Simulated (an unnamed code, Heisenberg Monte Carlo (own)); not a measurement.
## FeBO3: the spin model worked by hand

Task: from a short table of exchange couplings for FeBO3, derive the molecular field and what follows from it.

Program: the unnamed code. Level of theory: PBE with U = 4.5 eV on Fe d; plane-wave spin-polarised DFT, collinear, default PAW files, exchange couplings from one run's states. Results are calculated unless marked as measured.

**What experiment says.**

“Observation of c-axis Magnetization at Low Temperatures in Weak Ferromagnet FeBO3 Reveals a Spin-Reorientation Transition” (2023, arxiv:2305.16082) reports for FeBO3, calcite-type, by vibrating sample magnetometry, 4 T along c (single crystal grown by top-seeded solution growth): ordering temperature (Neel temperature of canted antiferromagnetic order) 347 K [Read from the abrupt change in magnetization under a 4 T field along c, not at zero …].

In doubt: warnings of the run leave room for a lower electronic state (unnamed code), so energies may not be the lowest and differences between runs may mislead.

### 1. Set-up

It takes space group R-3c (No. 167, trigonal). The conventional cell has a = 4.626 Å, b = 4.626 Å, c = 14.493 Å, α = 90.00°, β = 90.00°, γ = 120.00°. Nearest to Fe lie 6 O at 2.03 Å. B has 3 O at 1.38 Å nearest. Nearest to O lie 1 B at 1.38 Å and 2 Fe at 2.03 Å. Farther neighbours and most contacts between anions are not listed.

### 2. What the run gave

File input.yaml:

```yaml
crystal:
  lattice:
    - [2.313, 1.3354111726, 4.831]
    - [-2.313, 1.3354111726, 4.831]
    - [0.0, -2.6708223453, 4.831]
  atoms:
    - { symbol: Fe, position: [0.0, 0.0, 0.0], spin: 4.0 }
    - { symbol: Fe, position: [0.5, 0.5, 0.5], spin: -4.0 }
    - { symbol: B, position: [0.25, 0.25, 0.25] }
    - { symbol: B, position: [0.75, 0.75, 0.75] }
    - { symbol: O, position: [0.5481, 0.9519, 0.25] }
    - { symbol: O, position: [0.25, 0.5481, 0.9519] }
    - { symbol: O, position: [0.9519, 0.25, 0.5481] }
    - { symbol: O, position: [0.4519, 0.0481, 0.75] }
    - { symbol: O, position: [0.75, 0.4519, 0.0481] }
    - { symbol: O, position: [0.0481, 0.75, 0.4519] }
magnetization:
  spin_polarized: true
kpoints:
  mp_grid: { grid: [6, 6, 6] }
  band_path:
    path:
      - [0.0, 0.0, 0.0]
      - [-0.5, -0.5, -0.5]
      - [-0.5, -0.2176073395, -0.7823926605]
      - [-0.2176073395, 0.2176073395, -0.5]
      - [0.0, 0.0, -0.5]
      - [0.0, 0.0, 0.0]
      - [0.0, 0.3588036697, -0.3588036697]
    npoints: 11
hamiltonian:
  xc: pbe
  hubbard:
    sites: [{ species: Fe, l: d, u_eff: 4.5, starting_ns: occupation_matrices }]
scf:
  occupations: { method: fermi_dirac, width: 0.02 }
  lower_state_search: "off"
output:
  write_bands: true
  eigenstates:
    nscf_kmesh: { grid: [8, 8, 8] }
    top_band: c74
    exchange_couplings: { magnetic: [{ species: Fe }] }
checkpoint:
  read: ground.run
```

Started as:

```bash
$ dft run input.yaml --threads 4 --pin off --max-ram 15360MiB --backend cpu --events-out ev --progress --plain --runs-dir out
```

Numbers of over 12 decimals in the logs are rounded to 6 here.

The log of the run:

```text
Fe: projections on atomic orbitals take those of the free atom [Ne] 3s2 3p6 3d6 4s2, of charge +0.00 (hamiltonian.pseudopotentials.projection_atoms); the dataset's partial waves leave at most 1.1e-6 of an orbital's norm unspanned inside its sphere
[...]
k-point 1 ↑: bands = [... 33 lower, 7.5812, 7.6677, 7.7797, 8.0106, 10.9329, 10.9663, 10.9955, 11.5716, ... 10 higher]
  k-point 2 ↑: bands = [... 33 lower, 7.5063, 7.6784, 7.8581, 8.1093, 10.8548, 10.9094, 11.0034, 11.4772, ... 10 higher]
  k-point 39 ↓: bands = [... 33 lower, 7.3941, 7.3941, 7.9575, 7.9575, 10.9063, 10.9063, 10.9484, 11.5937, ... 10 higher]
Occupation matrices written to <dir>
[key lines of the parts left out:]
SCF converged after 2 iterations
Magnetization: 0.0000 μB (37.0000 up, 37.0000 down)
Free energy (F): -12677.067720 eV
Fermi energy:    9.565897 eV
```

Run time: 16 min. Hardware: 4 threads of Arm Neoverse V1, shared host; peak memory 2.2 GiB; 63 min of CPU time.

This run about the antiferromagnetic state, at constrained moments, gave the couplings below. The convention is E = −Σ J_ij e_i·e_j over ordered pairs of unit vectors, so every pair counts twice and J > 0 favours parallel moments. The Fe atoms that carry the moments see the same couplings, so one of them stands for all; s is +1 for neighbours whose moment is parallel in this state and −1 for opposed ones.

```csv
distance (Å),neighbours z,s,J (meV)
3.60,6,-1,-9.38
4.63,6,+1,-0.213
5.52,6,+1,0.0259
5.86,6,-1,-0.673
```

Shells beyond 5.86 Å are left out: from this cut on the running sum stays, over the next shells, within 2.5 % of the sum out to 11.9 Å, so closeness to the program's value is partly built in; the exercise shows the formula.

### 3. Mean-field temperature

Replace the neighbours of one spin by their thermal mean, ⟨e_j⟩ = s_j m ẑ. Since each pair enters the energy twice, the spin feels E = −h e_z with h = 2 J₀ m and J₀ = Σ z s J. A classical unit vector in this field has m = L(h/k_BT), and the Langevin function starts as L(x) ≈ x/3. A solution with m ≠ 0 first appears where 2 J₀/(3 k_BT) = 1.

| distance (Å) | z × s × J | term (meV) | running J₀ (meV) | 2 J₀/3k_B (K) |
| --- | --- | --- | --- | --- |
| 3.60 | 6 × (-1) × (-9.38) | 56.3 | 56.3 | 435 |
| 4.63 | 6 × (+1) × (-0.213) | -1.28 | 55.0 | 426 |
| 5.52 | 6 × (+1) × (0.0259) | 0.155 | 55.2 | 427 |
| 5.86 | 6 × (-1) × (-0.673) | 4.04 | 59.2 | 458 |

With k_B = 0.08617 meV/K: T = 2 × 59.20 / (3 × 0.08617) = 458 K. The program, summing all shells, gives 465 K.

### 4. Energies of other orders

The energy of a collinear order is −Σ z s J a spin, with the signs s of that order. Summed by program over every pair out to 11.9 Å, against the free energies of self-consistent runs at a smearing of 0.02 eV (meV a magnetic atom, above «antiferro +−»; q in fractions of the reciprocal vectors of the smallest cell):

| typed order | from the couplings | self-consistent | largest moment (μB) |
| --- | --- | --- | --- |
| antiferro q=(0,0,1/2) +−+− | 60.2 | 61.9 | 4.00 |
| antiferro q=(1/2,1/2,1/2) +−+− | 62.4 | 65.3 | 4.00 |
| antiferro q=(0,1/2,1/2) +−−+ | 73.7 | 80.8 | 4.00 |
| ferro ++ | 121 | 139 | 4.03 |

### 5. What came out

| Item | Value |
| --- | --- |
| J₀ from the table | 59.2 meV |
| mean-field temperature by hand | 458 K |
| mean-field temperature of the program | 465 K |

**Reading.** The table gives J₀ = 59.2 meV and a mean-field temperature of 458 K, 1.5 % from the program's value. Summed by distance, the neighbours at 3.60 Å support the order most, with 56.3 meV. The couplings miss the energies of the other orders by up to 12 %; leaving out the last 1 Å of pairs moves the sums by up to 0.0137 meV. Fluctuations lower the estimate: 325 K by Tyablikov, 331 K by Monte Carlo (own code), smoothed heat-capacity peak and 368 K by its susceptibility peak, against 465 K in mean field.

**Limits.** The temperatures are classical; the common factor (S+1)/S = 1.4 would raise each of them, so which level comes nearest to experiment can rest on a cancellation. On simple test lattices, Monte Carlo cells of this size put the heat-capacity peak about 5 % under the transition. This exercise is set only for crystals whose listed pairs give the program's mean-field value within 4 %, so that agreement is no test of the method. Temperatures are for classical spins of fixed length. The cell is a database entry; whether it is the phase that this substance takes at low temperature was not checked, so the results belong to this structure alone. The program's own search for lower states was off in the run that this rests on.

Comparison with the measured values:

| quantity | measured | mean field, by hand | Tyablikov | Monte Carlo (own code), smoothed heat-capacity peak | its susceptibility peak |
| --- | --- | --- | --- | --- | --- |
| ordering temperature (K) | 347 | 458 (+32.0 %) | 325 (-6.4 %) | 331 (-4.7 %) | 368 (+5.9 %) |

Measured values from arxiv:2305.16082 (2023).

Verdict: For the ordering temperature, of the levels listed nearest comes Monte Carlo (own code), smoothed heat-capacity peak (-4.7 %, good agreement) and farthest mean field, by hand (+32.0 %, a clear miss). No cell relaxation is part of this session.

[Logs and program files are shortened in this print: banners, set-up blocks, solver, clock and traceback lines can be left out without a mark of their own.]

[Logs are printed without paths, hosts, clocks, repeated set-up lines and the standing remarks that a program may print on its own settings, such as how far it seeks lower states.]

[Hosts, paths, dates, database ids (printed as entryN), source tags and the programs' standing remarks are cut or masked in the printed files.]

[Where a cell is said to come from a database of computed structures, the database is the Materials Project.]
